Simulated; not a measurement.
# Sc2Si2O7 (C2/m): the host for defect calculations, part 3 of 3

Before any defect goes in: Sc2Si2O7 (C2/m) at rest, and how it screens a charge.

Plane-wave PAW DFT, PBEsol; relaxation of the host's cell and atoms; PAW set soft_1 (the session's first sound run).

So far. Step 3 (Dielectric tensors of the host): The principal values of the electronic dielectric tensor are 3.42, 3.63 and 3.74. The principal values of the static dielectric tensor are 9.16, 10.00 and 12.23.

## Step 5: Defect free supercell relaxed from displaced atoms

This step: plane-wave PAW DFT, PBEsol; relaxation of the defect-free supercell from random displacements, a test of the host's stability; PAW set soft_1.

Contents of pristine.rattled/input.yaml:

```yaml
crystal:
  lattice:
    - [-1.028391395, 8.490076834, 4.581841582]
    - [5.451664273, 0.0, 4.5806311209]
    - [6.4800556679, 8.490076834, -0.0012104611]
  atoms:
    - { symbol: Sc, position: [0.3452278764, 0.6547721236, 0.3452278764] }
    - { symbol: Sc, position: [0.3452278764, 0.6547721236, 0.8452278764] }
    - { symbol: Sc, position: [0.8452278764, 0.1547721236, 0.3452278764] }
    - { symbol: Sc, position: [0.8452278764, 0.1547721236, 0.8452278764] }
    - { symbol: Sc, position: [0.1547721236, 0.8452278764, 0.1547721236] }
    - { symbol: Sc, position: [0.1547721236, 0.8452278764, 0.6547721236] }
    - { symbol: Sc, position: [0.6547721236, 0.3452278764, 0.1547721236] }
    - { symbol: Sc, position: [0.6547721236, 0.3452278764, 0.6547721236] }
    - { symbol: Si, position: [0.0905662182, 0.3167159334, 0.4094337818] }
    - { symbol: Si, position: [0.0905662182, 0.3167159334, 0.9094337818] }
    - { symbol: Si, position: [0.5905662182, 0.8167159334, 0.4094337818] }
    - { symbol: Si, position: [0.5905662182, 0.8167159334, 0.9094337818] }
    - { symbol: Si, position: [0.4094337818, 0.1832840666, 0.0905662182] }
    - { symbol: Si, position: [0.4094337818, 0.1832840666, 0.5905662182] }
    - { symbol: Si, position: [0.9094337818, 0.6832840666, 0.0905662182] }
    - { symbol: Si, position: [0.9094337818, 0.6832840666, 0.5905662182] }
    - { symbol: O, position: [0.4328725783, 0.3552532734, 0.4082957448] }
    - { symbol: O, position: [0.4328725783, 0.3552532734, 0.9082957448] }
    - { symbol: O, position: [0.9328725783, 0.8552532734, 0.4082957448] }
    - { symbol: O, position: [0.9328725783, 0.8552532734, 0.9082957448] }
    - { symbol: O, position: [0.4082957448, 0.8035784035, 0.4328725783] }
    - { symbol: O, position: [0.4082957448, 0.8035784035, 0.9328725783] }
    - { symbol: O, position: [0.9082957448, 0.3035784035, 0.4328725783] }
    - { symbol: O, position: [0.9082957448, 0.3035784035, 0.9328725783] }
    - { symbol: O, position: [0.0671274217, 0.1447467266, 0.0917042552] }
    - { symbol: O, position: [0.0671274217, 0.1447467266, 0.5917042552] }
    - { symbol: O, position: [0.5671274217, 0.6447467266, 0.0917042552] }
    - { symbol: O, position: [0.5671274217, 0.6447467266, 0.5917042552] }
    - { symbol: O, position: [0.0917042552, 0.6964215965, 0.0671274217] }
    - { symbol: O, position: [0.0917042552, 0.6964215965, 0.5671274217] }
    - { symbol: O, position: [0.5917042552, 0.1964215965, 0.0671274217] }
    - { symbol: O, position: [0.5917042552, 0.1964215965, 0.5671274217] }
    - { symbol: O, position: [0.25, 0.25, 0.25] }
    - { symbol: O, position: [0.25, 0.25, 0.75] }
    - { symbol: O, position: [0.75, 0.75, 0.25] }
    - { symbol: O, position: [0.75, 0.75, 0.75] }
    - { symbol: O, position: [0.3377484688, 0.9408124521, 0.1622515312] }
    - { symbol: O, position: [0.3377484688, 0.9408124521, 0.6622515312] }
    - { symbol: O, position: [0.8377484688, 0.4408124521, 0.1622515312] }
    - { symbol: O, position: [0.8377484688, 0.4408124521, 0.6622515312] }
    - { symbol: O, position: [0.1622515312, 0.5591875479, 0.3377484688] }
    - { symbol: O, position: [0.1622515312, 0.5591875479, 0.8377484688] }
    - { symbol: O, position: [0.6622515312, 0.0591875479, 0.3377484688] }
    - { symbol: O, position: [0.6622515312, 0.0591875479, 0.8377484688] }
basis:
  ecutwfc: 420
  xc_grid: 2
hamiltonian:
  xc: pbesol
  pseudopotentials: { kind: paw, paw: { folder: soft_1 }, xc_functional: pbe }
kpoints:
  mp_grid: { grid: [1, 1, 1] }
scf:
  occupations: { method: fermi_dirac, width: 0.01 }
  max_iter: 100
  lower_state_search: "off"
output:
  forces: true
relax:
  f_tol: 0.015
  max_steps: 120
  random_displacement: { amplitude: 0.06, seed: 3524 }
checkpoint:
  write: "../pristine.rattled.run"
  compress: false
  write_wavefunctions: false
  write_every: 100000
```

Started as:

```sh
> dft run input.yaml --threads 4 --pin off --max-ram 17899MiB --backend cpu --events-out ev --progress --plain --runs-dir out
```

Numbers of over 12 decimals in the logs are rounded to 6 here.

Output:

```text
[...]
Crystal: 44 atoms, lattice volume = 504.130 Å³
Basis set: ecut = 420 eV, 9861 PW (Γ), exchange–correlation on 144×96×144 points (8 copies of the dense FFT grid, shifted against one another)
Bands: 188, of which v1, the nominal top of the filled ones, is band 144 counted from 1 (143 counted from 0)
Symmetry: 1 space group operations
k-points: 1
[...]
SCF iter   1: F=—  HF=-37650.217394 eV  |F-HF|=—  |Δ(HF+E_count)|=         —  Δρ=8.43e-2  dr2=5.02e1  ethr=3.10e-3  ⟨swp⟩=5.0  Hψ=724  notcnv=0  defer=20
[...]
SCF iter   8: F=-37635.815386 eV  HF=-37635.815386 eV  |F-HF|=2.42e-7  |Δ(HF+E_count)|=   4.81e-5  Δρ=3.30e-5  dr2=5.07e-6  ethr=1.95e-9  ⟨swp⟩=3.0  Hψ=681  notcnv=0
SCF 1 converged in 8 iterations: F = -37635.815386 eV  dr2 = 5.07e-6
[...]
relax step   1: F+E_penalty+E_count = -37635.81538590 eV  Δ(F+E_penalty+E_count) = +0.000e0 eV  max|allowed force component| = 3.150e0 eV/Å  Δτ_max = 0.0000 Å  (8 SCF iters, dr2 threshold 5.63e-6 eV, accepted)
[...]
relax step   2: F+E_penalty+E_count = -37636.93214167 eV  Δ(F+E_penalty+E_count) = -1.117e0 eV  max|allowed force component| = 2.013e0 eV/Å  Δτ_max = 0.0702 Å  (6 SCF iters, dr2 threshold 1.00e-4 eV, accepted)
relax step   3: F+E_penalty+E_count = -37637.54903402 eV  Δ(F+E_penalty+E_count) = -6.169e-1 eV  max|allowed force component| = 5.655e-2 eV/Å  Δτ_max = 0.0655 Å  (6 SCF iters, dr2 threshold 1.00e-4 eV, accepted)
relax step   4: F+E_penalty+E_count = -37637.54904338 eV  Δ(F+E_penalty+E_count) = -9.364e-6 eV  max|allowed force component| = 5.659e-2 eV/Å  Δτ_max = 0.0000 Å  (4 SCF iters, accepted)
SCF iter   1: F=—  HF=-37637.553106 eV  |F-HF|=—  |Δ(HF+E_count)|=         —  Δρ=9.76e-4  dr2=3.56e-3  ethr=2.86e-5  ⟨swp⟩=4.0  Hψ=346  notcnv=0  defer=39
[...]
SCF iter   7: F=-37637.552258 eV  HF=-37637.552258 eV  |F-HF|=2.29e-9  |Δ(HF+E_count)|=   4.26e-8  Δρ=2.86e-6  dr2=3.56e-8  ethr=3.47e-11  ⟨swp⟩=4.0  Hψ=570  notcnv=0
SCF 5 converged in 7 iterations: F = -37637.552258 eV  dr2 = 3.56e-8
relax step   5: F+E_penalty+E_count = -37637.55225841 eV  Δ(F+E_penalty+E_count) = -3.215e-3 eV  max|allowed force component| = 8.135e-3 eV/Å  Δτ_max = 0.0242 Å  (7 SCF iters, accepted)
SCF converged after 7 iterations
Free energy (F): -37637.552258 eV
[...]
Internal energy: -37637.552258 eV  (E = F + TS)
E sigma→0 (E₀):  -37637.552258 eV
Fermi energy:    8.267922 eV
[...]
--- Forces (eV/Å), atoms counted from 1 ---
  atom   1  Sc     0.00009373     0.00079834     0.00019066
  atom   2  Sc     0.00017176     0.00060857     0.00035846
  atom   3  Sc    -0.00004245     0.00105757    -0.00009885
  atom   4  Sc     0.00012105     0.00101594     0.00006882
  atom   5  Sc     0.00029218    -0.00135670    -0.00037200
  atom   6  Sc     0.00012120    -0.00145904    -0.00039013
  atom   7  Sc     0.00019617    -0.00087877     0.00012915
  atom   8  Sc    -0.00067327    -0.00089821    -0.00004969
  atom   9  Si     0.00739350     0.00000120    -0.00303511
  atom  10  Si     0.00737720    -0.00019441    -0.00196037
  atom  11  Si     0.00768951    -0.00085374    -0.00312253
  atom  12  Si     0.00787770    -0.00039188    -0.00305371
  atom  13  Si    -0.00717582     0.00033344     0.00166420
  atom  14  Si    -0.00813543    -0.00063154     0.00228850
  atom  15  Si    -0.00706811    -0.00041820     0.00284929
  atom  16  Si    -0.00656422     0.00019013     0.00233009
  atom  17  O      0.00149031    -0.00000107    -0.00005572
  atom  18  O      0.00227221    -0.00073998     0.00022229
  atom  19  O      0.00143145    -0.00049822    -0.00099766
  atom  20  O      0.00205766    -0.00046260    -0.00057016
  atom  21  O     -0.00155047    -0.00056061     0.00030293
  atom  22  O     -0.00106926    -0.00193087     0.00094670
  atom  23  O     -0.00153692     0.00026554     0.00047081
  atom  24  O     -0.00153068    -0.00138247     0.00139493
  atom  25  O     -0.00103663     0.00068174     0.00077377
  atom  26  O     -0.00100653     0.00115737     0.00011104
  atom  27  O     -0.00167110     0.00035549     0.00077482
  atom  28  O     -0.00152694     0.00082274     0.00056910
  atom  29  O      0.00156893     0.00067652    -0.00024625
  atom  30  O      0.00091729     0.00011501     0.00012377
  atom  31  O      0.00071874     0.00097834    -0.00044473
  atom  32  O      0.00112721     0.00102523    -0.00105882
  atom  33  O     -0.00066108     0.00241347    -0.00085995
  atom  34  O     -0.00024499     0.00154637    -0.00040439
  atom  35  O      0.00033115     0.00157179     0.00067648
  atom  36  O      0.00029834     0.00020708    -0.00016364
  atom  37  O     -0.00362644    -0.00031036     0.00040599
  atom  38  O     -0.00254928    -0.00001003     0.00016555
  atom  39  O     -0.00297882    -0.00055188    -0.00077522
  atom  40  O     -0.00308179    -0.00016921    -0.00013232
  atom  41  O      0.00194834    -0.00046844     0.00044649
  atom  42  O      0.00353914    -0.00055311     0.00015552
  atom  43  O      0.00281205    -0.00076384     0.00018216
  atom  44  O      0.00185571    -0.00031036     0.00034566
  max |Σ_I F_I| component: 1.56e-4 eV/Å
--- Relaxed structure (5 steps of the walk, 5 accepted, 0 SCFs on fresh bases) ---
  F+E_penalty+E_count = -37637.55225841 eV   max|allowed force component| = 8.135e-3 eV/Å
  atoms:
    - { symbol: Sc, position: [0.344726, 0.655116, 0.344814] }
    - { symbol: Sc, position: [0.344714, 0.655094, 0.844812] }
    - { symbol: Sc, position: [0.844731, 0.155136, 0.344782] }
    - { symbol: Sc, position: [0.844717, 0.155122, 0.844779] }
    - { symbol: Sc, position: [0.154630, 0.845231, 0.154686] }
    - { symbol: Sc, position: [0.154619, 0.845227, 0.654685] }
    - { symbol: Sc, position: [0.654605, 0.345228, 0.154681] }
    - { symbol: Sc, position: [0.654598, 0.345247, 0.654673] }
    - { symbol: Si, position: [0.090181, 0.316756, 0.409160] }
    - { symbol: Si, position: [0.090179, 0.316683, 0.909207] }
    - { symbol: Si, position: [0.590208, 0.816708, 0.409185] }
    - { symbol: Si, position: [0.590231, 0.816672, 0.909203] }
    - { symbol: Si, position: [0.409110, 0.183709, 0.090233] }
    - { symbol: Si, position: [0.409110, 0.183664, 0.590268] }
    - { symbol: Si, position: [0.909132, 0.683668, 0.090252] }
    - { symbol: Si, position: [0.909157, 0.683647, 0.590262] }
    - { symbol: O, position: [0.432009, 0.355425, 0.408253] }
    - { symbol: O, position: [0.432030, 0.355418, 0.908199] }
    - { symbol: O, position: [0.932051, 0.855496, 0.408269] }
    - { symbol: O, position: [0.932056, 0.855477, 0.908231] }
    - { symbol: O, position: [0.408184, 0.804041, 0.432103] }
    - { symbol: O, position: [0.408207, 0.803906, 0.932152] }
    - { symbol: O, position: [0.908158, 0.304073, 0.432082] }
    - { symbol: O, position: [0.908157, 0.303933, 0.932148] }
    - { symbol: O, position: [0.067315, 0.144849, 0.091182] }
    - { symbol: O, position: [0.067312, 0.144860, 0.591125] }
    - { symbol: O, position: [0.567321, 0.644897, 0.091216] }
    - { symbol: O, position: [0.567320, 0.644899, 0.591176] }
    - { symbol: O, position: [0.091110, 0.696403, 0.067381] }
    - { symbol: O, position: [0.091128, 0.696314, 0.567422] }
    - { symbol: O, position: [0.591085, 0.196450, 0.067363] }
    - { symbol: O, position: [0.591104, 0.196413, 0.567366] }
    - { symbol: O, position: [0.249611, 0.250486, 0.249522] }
    - { symbol: O, position: [0.249601, 0.250261, 0.749663] }
    - { symbol: O, position: [0.749580, 0.750184, 0.249691] }
    - { symbol: O, position: [0.749689, 0.750183, 0.749723] }
    - { symbol: O, position: [0.338238, 0.941021, 0.161194] }
    - { symbol: O, position: [0.338287, 0.940987, 0.661146] }
    - { symbol: O, position: [0.838318, 0.441004, 0.161093] }
    - { symbol: O, position: [0.838272, 0.441003, 0.661135] }
    - { symbol: O, position: [0.161002, 0.559369, 0.338424] }
    - { symbol: O, position: [0.161055, 0.559317, 0.838368] }
    - { symbol: O, position: [0.661079, 0.059336, 0.338347] }
    - { symbol: O, position: [0.661026, 0.059335, 0.838385] }
```

It took 8.2 s on 4 threads of Arm Neoverse V2, shared host; peak memory 0.67 GiB; 30 s of CPU time.

The steps of the relaxation:

```
step  energy less that of the first step (eV)  largest force component (eV/Å)
   1                                   0.0000                          3.1500
   2                                  -1.1168                          2.0127
   3                                  -1.7336                          0.0566
   4                                  -1.7337                          0.0566
   5                                  -1.7369                          0.0081
```

The relaxation ends 39 meV an atom lower than the displaced start, with a largest force component of 0.0081 eV/Å.

## Step 6: Host on a dense mesh

This step: plane-wave PAW DFT, PBEsol; single point of the defect-free host, a test of the k-point sampling; PAW set soft_1.

System of this step: Sc2Si2O7 (C2/m). It takes space group C2/m (No. 12, monoclinic). The conventional cell has a = 6.480 Å, b = 8.490 Å, c = 4.696 Å, α = 90.00°, β = 102.66°, γ = 90.00°. Nearest to Sc lie 6 O at 2.08 to 2.17 Å. Nearest to Si lie 4 O at 1.62 to 1.64 Å. Nearest to O lie 1 Si at 1.64 Å and 2 Sc at 2.08 to 2.17 Å. O has 2 Si at 1.62 Å nearest. Nearest to O lie 1 Si at 1.64 Å and 2 Sc at 2.09 Å. Farther neighbours and most contacts between anions are not listed.

Contents of dense/input.yaml:

```yaml
crystal:
  lattice:
    - [3.240027834, -4.245038417, -0.0006052305]
    - [3.240027834, 4.245038417, -0.0006052305]
    - [-1.028391395, 0.0, 4.581841582]
  atoms:
    - { symbol: Sc, position: [0.3095442473, 0.6904557527, 0.0] }
    - { symbol: Sc, position: [0.6904557527, 0.3095442473, 0.0] }
    - { symbol: Si, position: [0.2261497153, 0.2261497153, 0.4072821516] }
    - { symbol: Si, position: [0.7738502847, 0.7738502847, 0.5927178484] }
    - { symbol: O, position: [0.9223806951, 0.6047173413, 0.7881258517] }
    - { symbol: O, position: [0.3952826587, 0.0776193049, 0.2118741483] }
    - { symbol: O, position: [0.0776193049, 0.3952826587, 0.2118741483] }
    - { symbol: O, position: [0.6047173413, 0.9223806951, 0.7881258517] }
    - { symbol: O, position: [0.0, 0.0, 0.5] }
    - { symbol: O, position: [0.6030639833, 0.6030639833, 0.2785609209] }
    - { symbol: O, position: [0.3969360167, 0.3969360167, 0.7214390791] }
basis:
  ecutwfc: 420
  xc_grid: 2
hamiltonian:
  xc: pbesol
  pseudopotentials: { kind: paw, paw: { folder: soft_1 }, xc_functional: pbe }
kpoints:
  mp_grid: { grid: [6, 6, 6] }
scf:
  occupations: { method: fermi_dirac, width: 0.01 }
  max_iter: 100
  lower_state_search: "off"
checkpoint:
  write: "../dense.run"
  compress: false
  write_wavefunctions: false
  write_every: 100000
```

Output:

```text
[...]
Crystal: 11 atoms, lattice volume = 126.032 Å³
Basis set: ecut = 420 eV, 2445 PW (Γ), exchange–correlation on 72×72×64 points (8 copies of the dense FFT grid, shifted against one another)
Bands: 47, of which v1, the nominal top of the filled ones, is band 36 counted from 1 (35 counted from 0)
Symmetry: 4 space group operations
[...]
k-points: 68 of 216
[...]
SCF iter   1: F=—  HF=-9412.900170 eV  |F-HF|=—  |Δ(HF+E_count)|=         —  Δρ=8.27e-2  dr2=1.21e1  ethr=3.10e-3  ⟨swp⟩=6.6  Hψ=13362  notcnv=0  defer=2
[...]
SCF iter   9: F=-9409.462258 eV  HF=-9409.462258 eV  |F-HF|=5.95e-9  |Δ(HF+E_count)|=   2.97e-7  Δρ=5.74e-6  dr2=3.59e-8  ethr=1.39e-10  ⟨swp⟩=3.0  Hψ=6797  notcnv=0
SCF 1 converged in 9 iterations: F = -9409.462258 eV  dr2 = 3.59e-8
[...]
SCF converged after 9 iterations
Free energy (F): -9409.462258 eV
[...]
Internal energy: -9409.462258 eV  (E = F + TS)
E sigma→0 (E₀):  -9409.462258 eV
Fermi energy:    8.269579 eV
[...]
```

The job ended after 4.4 s (4 threads; peak memory 0.63 GiB; 17 s of CPU time).

## Step 7: Defect free supercell at the zone centre

The supercell is run at the zone centre, to see how far that sampling misses the dense mesh.

System of this step: Sc2Si2O7 (C2/m). The cell holds 44 atoms: 8 Sc, 8 Si and 28 O. Its edges and angles: a = 9.702 Å, b = 7.121 Å, c = 10.680 Å, α = 62.3°, β = 50.9°, γ = 77.1°.

pristine.sampling_gamma/input.yaml, as its differences from pristine.rattled/input.yaml of step 5:

```diff
@@ -62,10 +62,4 @@
   lower_state_search: "off"
-output:
-  forces: true
-relax:
-  f_tol: 0.015
-  max_steps: 120
-  random_displacement: { amplitude: 0.06, seed: 3524 }
 checkpoint:
-  write: "../pristine.rattled.run"
+  write: "../pristine.sampling_gamma.run"
   compress: false
```

Output:

```text
[...]
Crystal: 44 atoms, lattice volume = 504.130 Å³
Basis set: ecut = 420 eV, 9861 PW (Γ), exchange–correlation on 144×96×144 points (8 copies of the dense FFT grid, shifted against one another)
Bands: 188, of which v1, the nominal top of the filled ones, is band 144 counted from 1 (143 counted from 0)
Symmetry: 16 space group operations
[...]
k-points: 1
[...]
SCF iter   1: F=—  HF=-37651.403634 eV  |F-HF|=—  |Δ(HF+E_count)|=         —  Δρ=8.30e-2  dr2=4.86e1  ethr=3.10e-3  ⟨swp⟩=6.0  Hψ=761  notcnv=0
[...]
SCF iter  10: F=-37637.548502 eV  HF=-37637.548502 eV  |F-HF|=1.29e-8  |Δ(HF+E_count)|=   4.99e-8  Δρ=2.94e-6  dr2=3.17e-8  ethr=3.47e-11  ⟨swp⟩=3.0  Hψ=410  notcnv=0
SCF 1 converged in 10 iterations: F = -37637.548502 eV  dr2 = 3.17e-8
[...]
SCF converged after 10 iterations
Free energy (F): -37637.548502 eV
[...]
Internal energy: -37637.548502 eV  (E = F + TS)
E sigma→0 (E₀):  -37637.548502 eV
Fermi energy:    8.272620 eV
[...]
```

The job ended after 2 s (4 threads; peak memory 0.66 GiB; 7.1 s of CPU time).

## Step 8: Summary of results

```json
{
  "primitive cell vectors, lengths": "5.340, 5.340, 4.696 Å",
  "electronic dielectric constant": "principal values (3.42, 3.63, 3.74)",
  "static dielectric constant": "principal values (9.16, 10.00, 12.23)",
  "gap on the k-mesh of the response run (PBEsol)": "4.48 eV",
  "supercell relaxed in its symmetry less the displaced and relaxed one": "0.000 eV",
  "energy an atom at the zone centre alone less that on the dense mesh": "0.007 eV"
}
```

What this shows: Step 4: From the first step to the last the energy fell by 0.004 eV, and the largest move was 0.008 Å (O43 and 7 other atoms alike). Step 5: The energy fell by 1.737 eV from the randomly displaced start; against the sites as typed, O41 ends farthest off, by 0.01 Å, once the mean shift is taken out. The displaced cell ends within 0.01 eV of the symmetric one relaxed in its symmetry, so no lower structure shows in this supercell. The k-mesh can miss the band edges, so this gap is an upper bound at this level. All at zero temperature.

[Logs are printed without paths, hosts, clocks, repeated set-up lines and the standing remarks that a program may print on its own settings, such as how far it seeks lower states.]

[Hosts, paths, dates, database ids (printed as entryN), source tags and the programs' standing remarks are cut or masked in the printed files.]

[Runs of the host that timed out are not shown.]

[For some hosts the program warned that the k-mesh of the response run may be too coarse for force constants and the static dielectric constant; such warnings are not always shown.]
